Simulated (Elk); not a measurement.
# ScBi3: what the settings do to the optical spectrum

How far do the settings move the optical read-outs of ScBi3?

Main program and level: Elk 11.2.3 (patched build); DFT, PBEsol, all-electron APW+lo, Dirac cores, scalar-relativistic bands, independent-particle optical response without local fields.

### Step 1. The starting structure

The structure is tetragonal, space group I4/mmm (No. 139). Conventional cell: a = 4.630 Å, b = 4.630 Å, c = 10.821 Å, α = 90.00°, β = 90.00°, γ = 90.00°. Bi has 4 Sc at 3.27 Å and 8 Bi at 3.56 Å nearest. Nearest to Bi lie 8 Bi at 3.27 to 3.56 Å and 4 Sc at 3.56 Å. Nearest to Sc lie 12 Bi at 3.27 to 3.56 Å. Farther neighbours are not listed.

### Step 2. Ground state

The self-consistent density comes first; it also tells whether there is a gap, which decides the occupations and the need for a Drude term.

This step: DFT, PBEsol, all-electron APW+lo, Dirac cores, scalar-relativistic bands, ground state (Elk 11.2.3 (patched build)).

Input file elk.in:

```
tasks
  0
  120

xctype
  22

nempty
  14

lorbcnd
  .true.

rgkmax
  7.0

swidth
  0.0018375

maxscl
  100

epsengy
  1e-05

sppath
  './'

avec
  -4.374889833312 4.374889833312 10.224669332920
  4.374889833312 -4.374889833312 10.224669332920
  4.374889833312 4.374889833312 -10.224669332920

atoms
  2
  'Bi.in'
  3
  0.500000000000 0.500000000000 0.000000000000   0.000 0.000 0.000
  0.250000000000 0.750000000000 0.500000000000   0.000 0.000 0.000
  0.750000000000 0.250000000000 0.500000000000   0.000 0.000 0.000
  'Sc.in'
  1
  0.000000000000 0.000000000000 0.000000000000   0.000 0.000 0.000

ngridk
  8 8 8

vkloff
  0.2500 0.5000 0.6250
```

Launch:

```sh
$ OMP_NUM_THREADS=2 elk
```

Numbers of over 12 decimals in the logs are rounded to 6 here.

What it wrote:

```text
┌─────────────────────────┐
│ Elk code version 11.2.3 │
└─────────────────────────┘

All units are atomic (Hartree, Bohr, etc.)

┌─────────────────────────────────────────────────┐
│ Ground-state run starting from atomic densities │
└─────────────────────────────────────────────────┘

Lattice vectors :
  -4.374889833       4.374889833       10.22466933
   4.374889833      -4.374889833       10.22466933
   4.374889833       4.374889833      -10.22466933

Reciprocal lattice vectors :
  0.2543097073E-16  0.7180964032      0.3072561617
[...]
muffin-tins (core leakage)
  species : 1 (Bi)
[...]
atom 3                    :    81.20370512     (  0.6797391076E-03)
  species : 2 (Sc)
   atom 1                    :    18.97058659     ( -0.2163238104E-06)
 total in muffin-tins        :    262.6384129
 total calculated charge     :    269.9977690
 total charge                :    270.0000000
 error                       :   0.2231010465E-02

┌──────────────────────────────┐
│ Self-consistent loop stopped │
└──────────────────────────────┘

Warning : core states of species 1 leak from the muffin-tin :   0.6813102496E-03

Wrote STATE.OUT
[key lines of the parts left out:]
total energy                :     -65490.850108694
```

Run time: 4.1 min. Hardware: 2 threads of Intel Xeon 6975P-C (Granite Rapids), shared host; peak memory 0.44 GiB.

This step gave:

```
total energy           : -65491 Ha
Fermi energy           : 6.859 eV
DOS at the Fermi level : 2.758 states/eV/cell
```

There are states at the Fermi level within the smearing, so the occupations stay smeared and the carriers get a Drude term.

### Step 3. Independent particles

The spectrum is a sum over vertical transitions between filled and empty bands at the fixed density, so many empty bands are needed.

This step: DFT, PBEsol, all-electron APW+lo, Dirac cores, scalar-relativistic bands, independent-particle optical response without local fields (Elk 11.2.3 (patched build)).

elk.in: that of step 2 with these lines changed.

```diff
@@ -1,4 +1,10 @@
 tasks
-  0
-  120
+  121
+
+optcomp
+  1 1
+  3 3
+
+intraband
+  .true.
 
@@ -17,9 +23,7 @@
 swidth
-  0.0018375
+  0.0110248
 
-maxscl
-  100
-
-epsengy
-  1e-05
+wplot
+  400 100 0
+  0.0 0.91873
```

Launch:

```sh
$ OMP_NUM_THREADS=2 elk
```

What it wrote:

```text
┌─────────────────────────────────┐
│ Elk code version 11.2.3 started │
└─────────────────────────────────┘

Info(readinput): the functional depends on the density's gradient
 muffin-tin radial points multiplied by    2.00000
 (not where nrmtscf is given)

┌────────────────────┐
│ Current task : 121 │
└────────────────────┘

Info(dielectric):
 dielectric tensor written to EPSILON_ij.OUT
 optical conductivity written to SIGMA_ij.OUT
 plasma frequency written to PLASMA_ij.OUT
 for components
  i = 1, j = 1
  i = 3, j = 3

┌──────────────────┐
│ Elk code stopped │
└──────────────────┘
```

Run time: 11 s. Hardware: 2 threads; peak memory 0.07 GiB; 21 s of CPU time.

Numbers from this step:

| Quantity | Value |
| --- | --- |
| centre of weight of the strongest loss peak in the window | 14.78 eV |
| Drude plasma energy, first axis | 6.046 eV |

Sum at mesh points, not converged in k. Im ε against photon energy; read off at these points:

```
photon energy (eV)  E ∥ x  E ∥ z
               0.5    113   92.9
               1.0   50.3   41.7
               1.5   33.4   27.9
               2.0   24.6   23.6
               2.5   19.4   21.1
               3.0   15.5   19.3
               3.5   12.7   16.4
               4.0   9.25   11.3
               4.5   6.77   8.12
               5.0   5.10   5.55
               5.5   4.17   4.09
               6.0   3.17   2.74
               6.5   2.47   1.93
               7.0   1.93   1.64
               7.5   1.59   1.45
               8.0   1.36   1.31
               8.5   1.13   1.12
               9.0  0.954   1.02
               9.5  0.874   1.00
              10.0  0.802   1.04
              10.5  0.733   1.05
              11.0  0.660   1.01
              11.5  0.642  0.973
              12.0  0.634  0.854
              12.5  0.617  0.764
              13.0  0.555  0.700
              13.5  0.467  0.617
              14.0  0.422  0.494
              14.5  0.376  0.417
              15.0  0.342  0.361
              15.5  0.333  0.334
              16.0  0.325  0.283
              16.5  0.274  0.229
              17.0  0.205  0.193
              17.5  0.179  0.184
              18.0  0.165  0.179
              18.5  0.157  0.167
              19.0  0.147  0.145
              19.5  0.143  0.131
              20.0  0.131  0.121
              20.5  0.118  0.112
              21.0  0.116  0.109
              21.5  0.118  0.113
              22.0  0.130  0.128
              22.5  0.186  0.193
              23.0  0.267  0.294
              23.5  0.266  0.302
              24.0  0.277  0.313
              24.5  0.332  0.335
```

### Step 4. RPA with local fields

The induced potential is part of this response.

This step: DFT, PBEsol, all-electron APW+lo, Dirac cores, scalar-relativistic bands, RPA, optical limit (Elk 11.2.3 (patched build)).

elk.in: that of step 3 with these lines changed.

```diff
@@ -1,3 +1,9 @@
 tasks
-  121
+  320
+
+fxctype
+  1
+
+gmaxrf
+  1.5
```

Launch:

```sh
$ OMP_NUM_THREADS=2 elk
```

What it wrote:

```text
┌─────────────────────────────────┐
│ Elk code version 11.2.3 started │
└─────────────────────────────────┘

Info(readinput): the functional depends on the density's gradient
 muffin-tin radial points multiplied by    2.00000
 (not where nrmtscf is given)

┌────────────────────┐
│ Current task : 320 │
└────────────────────┘
```

Run time: 11 min. Hardware: 2 threads; peak memory 0.14 GiB.

The run was cut off at its time limit.

### Step 5. Loss at larger momentum

At finite momentum transfer the loss function −Im 1/ε shows plasmons and single-particle transitions.

This step: DFT, PBEsol, all-electron APW+lo, Dirac cores, scalar-relativistic bands, RPA, finite momentum transfer (Elk 11.2.3 (patched build)).

elk.in: that of step 4 with these lines changed.

```diff
@@ -9,8 +9,4 @@
 
-optcomp
-  1 1
-  3 3
-
-intraband
-  .true.
+vecql
+  1.000000000000 0.000000000000 0.000000000000
 
@@ -33,3 +29,3 @@
   400 100 0
-  0.0 0.91873
+  0.0 1.46997
```

Launch:

```sh
$ OMP_NUM_THREADS=2 elk
```

What it wrote:

```text
┌─────────────────────────────────┐
│ Elk code version 11.2.3 started │
└─────────────────────────────────┘

Info(readinput): the functional depends on the density's gradient
 muffin-tin radial points multiplied by    2.00000
 (not where nrmtscf is given)

Info(elk): several copies of Elk may be running in this path
(this could be intentional, or result from a previous crash,
 or arise from an incorrect MPI compilation)

┌────────────────────┐
│ Current task : 320 │
└────────────────────┘
```

Run time: 11 min. Hardware: 2 threads; peak memory 0.15 GiB.

The run was cut off at its time limit.

### Step 6. Broadening, 0.05 eV

In Elk the same width broadens the lines, damps the carriers and smears the Fermi surface, so the Drude weight can move with it.

This step: DFT, PBEsol, all-electron APW+lo, Dirac cores, scalar-relativistic bands, independent-particle optical response without local fields (Elk 11.2.3 (patched build)).

elk.in: that of step 5 with these lines changed.

```diff
@@ -1,12 +1,10 @@
 tasks
-  320
+  121
 
-fxctype
-  1
+optcomp
+  1 1
+  3 3
 
-gmaxrf
-  1.5
-
-vecql
-  1.000000000000 0.000000000000 0.000000000000
+intraband
+  .true.
 
@@ -25,3 +23,3 @@
 swidth
-  0.0110248
+  0.0018375
 
@@ -29,3 +27,3 @@
   400 100 0
-  0.0 1.46997
+  0.0 0.91873
```

Launch:

```sh
$ OMP_NUM_THREADS=2 elk
```

What it wrote:

```text
┌─────────────────────────────────┐
│ Elk code version 11.2.3 started │
└─────────────────────────────────┘

Info(readinput): the functional depends on the density's gradient
 muffin-tin radial points multiplied by    2.00000
 (not where nrmtscf is given)

Info(elk): several copies of Elk may be running in this path
(this could be intentional, or result from a previous crash,
 or arise from an incorrect MPI compilation)

┌────────────────────┐
│ Current task : 121 │
└────────────────────┘

Info(dielectric):
 dielectric tensor written to EPSILON_ij.OUT
 optical conductivity written to SIGMA_ij.OUT
 plasma frequency written to PLASMA_ij.OUT
 for components
  i = 1, j = 1
  i = 3, j = 3

┌──────────────────┐
│ Elk code stopped │
└──────────────────┘
```

Wall time 12 s (2 threads); peak memory 0.07 GiB.

Read-outs, printed or worked out from the files:

| Property | Result |
| --- | --- |
| centre of weight of the strongest loss peak in the window | 14.82 eV |
| Drude plasma energy, first axis | 5.856 eV |

The runs together, line E ∥ x. The Im ε, E ∥ x by photon energy; read off at these points:

```
photon energy (eV)  base run  broadening, 0.05 eV
               0.5       113                  106
               1.0      50.3                 54.8
               1.5      33.4                 31.4
               2.0      24.6                 23.6
               2.5      19.4                 20.1
               3.0      15.5                 15.1
               3.5      12.7                 14.3
               4.0      9.25                 8.61
               4.5      6.77                 6.38
               5.0      5.10                 4.26
               5.5      4.17                 4.07
               6.0      3.17                 2.60
               6.5      2.47                 2.21
               7.0      1.93                 1.62
               7.5      1.59                 1.39
               8.0      1.36                 1.25
               8.5      1.13                0.973
               9.0     0.954                0.728
               9.5     0.874                0.804
              10.0     0.802                0.691
              10.5     0.733                0.657
              11.0     0.660                0.576
              11.5     0.642                0.573
              12.0     0.634                0.570
              12.5     0.617                0.594
              13.0     0.555                0.519
              13.5     0.467                0.428
              14.0     0.422                0.409
              14.5     0.376                0.355
              15.0     0.342                0.317
              15.5     0.333                0.297
              16.0     0.325                0.331
              16.5     0.274                0.270
              17.0     0.205                0.153
              17.5     0.179                0.145
              18.0     0.165                0.138
              18.5     0.157                0.135
              19.0     0.147                0.114
              19.5     0.143                0.121
              20.0     0.131                0.104
              20.5     0.118               0.0898
              21.0     0.116               0.0869
              21.5     0.118               0.0922
              22.0     0.130               0.0877
              22.5     0.186                0.150
              23.0     0.267                0.310
              23.5     0.266                0.257
              24.0     0.277                0.258
              24.5     0.332                0.345
```

The Drude plasma energy along the first axis goes from 6.05 to 5.86 eV and the centre of weight of the strongest loss peak stays at 14.8 eV, at about the same cost with the bands' step included (this step alone took 12 s, against 11 s).

### Step 7. Ground state for the next step

The same ground state, with the settings of the next step.

This step: DFT, PBEsol, all-electron APW+lo, Dirac cores, scalar-relativistic bands, ground state (Elk 11.2.3 (patched build)).

elk.in: that of step 6 with these lines changed.

```diff
@@ -1,10 +1,4 @@
 tasks
-  121
-
-optcomp
-  1 1
-  3 3
-
-intraband
-  .true.
+  1
+  120
 
@@ -25,5 +19,7 @@
 
-wplot
-  400 100 0
-  0.0 0.91873
+maxscl
+  100
+
+epsengy
+  1e-05
 
@@ -49,3 +45,3 @@
 ngridk
-  8 8 8
+  5 5 5
```

Launch:

```sh
$ OMP_NUM_THREADS=2 elk
```

What it wrote:

```text
tates/Hartree/unit cell)

Estimated indirect band gap :   0.5161931093E-03
 from k-point 66 to k-point 35
Estimated direct band gap   :   0.1835683472E-02
 at k-point 41

Charges :
 core                        :    214.0000000
 valence                     :    56.00000000
 interstitial                :    7.358220741
 muffin-tins (core leakage)
  species : 1 (Bi)
   atom 1                    :    81.25941416     (  0.6813095879E-03)
   atom 2                    :    81.20179854     (  0.6797354869E-03)
[...]
muffin-tins (core leakage)
  species : 1 (Bi)
[...]
atom 3                    :    81.20418951     (  0.6797160013E-03)
  species : 2 (Sc)
   atom 1                    :    18.97216702     ( -0.2163229205E-06)
 total in muffin-tins        :    262.6408490
 total calculated charge     :    269.9977585
 total charge                :    270.0000000
 error                       :   0.2241502346E-02

┌──────────────────────────────┐
│ Self-consistent loop stopped │
└──────────────────────────────┘

Warning : core states of species 1 leak from the muffin-tin :   0.6813361861E-03

Wrote STATE.OUT
[key lines of the parts left out:]
total energy                :     -65490.850748224
```

Wall time 52 s (2 threads); peak memory 0.21 GiB; 100 s of CPU time.

Numbers from this step:

| Property | Result |
| --- | --- |
| Fermi energy | 6.803 eV |
| DOS at the Fermi level | 3.103 states/eV/cell |

### Step 8. Coarser mesh, 5×5×5

A change of the response mesh tests the sum over the zone.

This step: DFT, PBEsol, all-electron APW+lo, Dirac cores, scalar-relativistic bands, independent-particle optical response without local fields (Elk 11.2.3 (patched build)).

elk.in: that of step 7 with these lines changed.

```diff
@@ -1,4 +1,10 @@
 tasks
-  1
-  120
+  121
+
+optcomp
+  1 1
+  3 3
+
+intraband
+  .true.
 
@@ -17,9 +23,7 @@
 swidth
-  0.0018375
+  0.0110248
 
-maxscl
-  100
-
-epsengy
-  1e-05
+wplot
+  400 100 0
+  0.0 0.91873
```

Launch:

```sh
$ OMP_NUM_THREADS=2 elk
```

What it wrote:

```text
┌─────────────────────────────────┐
│ Elk code version 11.2.3 started │
└─────────────────────────────────┘

Info(readinput): the functional depends on the density's gradient
 muffin-tin radial points multiplied by    2.00000
 (not where nrmtscf is given)

┌────────────────────┐
│ Current task : 121 │
└────────────────────┘

Info(dielectric):
 dielectric tensor written to EPSILON_ij.OUT
 optical conductivity written to SIGMA_ij.OUT
 plasma frequency written to PLASMA_ij.OUT
 for components
  i = 1, j = 1
  i = 3, j = 3

┌──────────────────┐
│ Elk code stopped │
└──────────────────┘
```

Run time: 3.7 s. Hardware: 2 threads; peak memory 0.06 GiB.

Read-outs, printed or worked out from the files:

- centre of weight of the strongest loss peak in the window: 14.72 eV
- Drude plasma energy, first axis: 5.898 eV

The sum runs over mesh points 0.38 Å⁻¹ apart with no interpolation, so peaks are partly noise of the mesh, and the Drude plasma energy, a sum over the Fermi surface, isn't converged.

The runs together, line E ∥ x. Im ε, E ∥ x against photon energy; read off at these points:

```
photon energy (eV)  base run  coarser mesh, 5×5×5
               0.5       113                  105
               1.0      50.3                 58.7
               1.5      33.4                 32.6
               2.0      24.6                 23.5
               2.5      19.4                 19.0
               3.0      15.5                 15.6
               3.5      12.7                 13.0
               4.0      9.25                 9.01
               4.5      6.77                 6.59
               5.0      5.10                 5.18
               5.5      4.17                 4.22
               6.0      3.17                 3.20
               6.5      2.47                 2.46
               7.0      1.93                 1.92
               7.5      1.59                 1.59
               8.0      1.36                 1.37
               8.5      1.13                 1.17
               9.0     0.954                0.941
               9.5     0.874                0.869
              10.0     0.802                0.776
              10.5     0.733                0.712
              11.0     0.660                0.631
              11.5     0.642                0.632
              12.0     0.634                0.654
              12.5     0.617                0.630
              13.0     0.555                0.586
              13.5     0.467                0.461
              14.0     0.422                0.419
              14.5     0.376                0.388
              15.0     0.342                0.359
              15.5     0.333                0.312
              16.0     0.325                0.283
              16.5     0.274                0.266
              17.0     0.205                0.204
              17.5     0.179                0.191
              18.0     0.165                0.179
              18.5     0.157                0.164
              19.0     0.147                0.151
              19.5     0.143                0.144
              20.0     0.131                0.128
              20.5     0.118                0.118
              21.0     0.116                0.116
              21.5     0.118                0.114
              22.0     0.130                0.125
              22.5     0.186                0.185
              23.0     0.267                0.257
              23.5     0.266                0.277
              24.0     0.277                0.283
              24.5     0.332                0.328
```

The Drude plasma energy along the first axis goes from 6.05 to 5.90 eV and the centre of weight of the strongest loss peak goes from 14.8 to 14.7 eV, in 22 % of the base run's time with the bands' step included (this step alone took 3.7 s, against 11 s). Some of the saving comes from restarting its ground state from the converged density.

### Step 9. The ladder

Missteps, static runs and runs along another axis are left out of this table.

Times include the step that made the bands; memory is that of the last step alone.

Times are for 2 threads of Intel Xeon 6975P-C (Granite Rapids), shared host. The series side by side:

```
no.                    run  Drude plasma energy, first axis (eV)  centre of weight of the strongest loss peak in the window (eV)     time  memory (GiB)
  1  independent particles                                 6.046                                                           14.78  4.3 min          0.07
  2    broadening, 0.05 eV                                 5.856                                                           14.82  4.3 min          0.07
  3    coarser mesh, 5×5×5                                 5.898                                                           14.72     56 s          0.06
```

### Step 10. Outcome

- Drude plasma energy, first axis: 6.05 eV
- centre of weight of the strongest loss peak in the window, first axis: 14.8 eV

**Reading.** The Drude plasma energy along the first axis moves most in “broadening, 0.05 eV” (-3 %) and “coarser mesh, 5×5×5” (-2 %). Along x the bare Drude plasma energy is 6.0 eV; Re ε first rises through zero at 14.08 eV, higher, since interband strength adds to the carriers'. Across the runs of step 9 the Drude plasma energy, first axis runs from 5.86 eV (broadening, 0.05 eV) to 6.05 eV (independent particles), while the wall time spans a factor of 4.6. The carriers' damping of 0.3 eV is typed, not computed; at 0.8 eV the carriers give 31 % of Im ε along the first axis; the rest comes from the sum over bands, which at low energy also holds close bands and the noise of the mesh. Spin-orbit coupling is left out although heavy atoms are present. In the base run the sum runs over mesh points 0.24 Å⁻¹ apart with no interpolation, so peaks are partly noise of the mesh, and the Drude plasma energy, a sum over the Fermi surface, isn't converged. Besides steps told in other documents, this task had 2 steps that ran out of time; those not told in a step above aren't shown.

[Machine, clock and banner lines and Python warnings are left out of the logs.]

[Logs are printed without paths, hosts, clocks, repeated set-up lines and the standing remarks that a program may print on its own settings, such as how far it seeks lower states.]

[Hosts, paths, dates, database ids (printed as entryN), source tags and the programs' standing remarks are cut or masked in the printed files.]
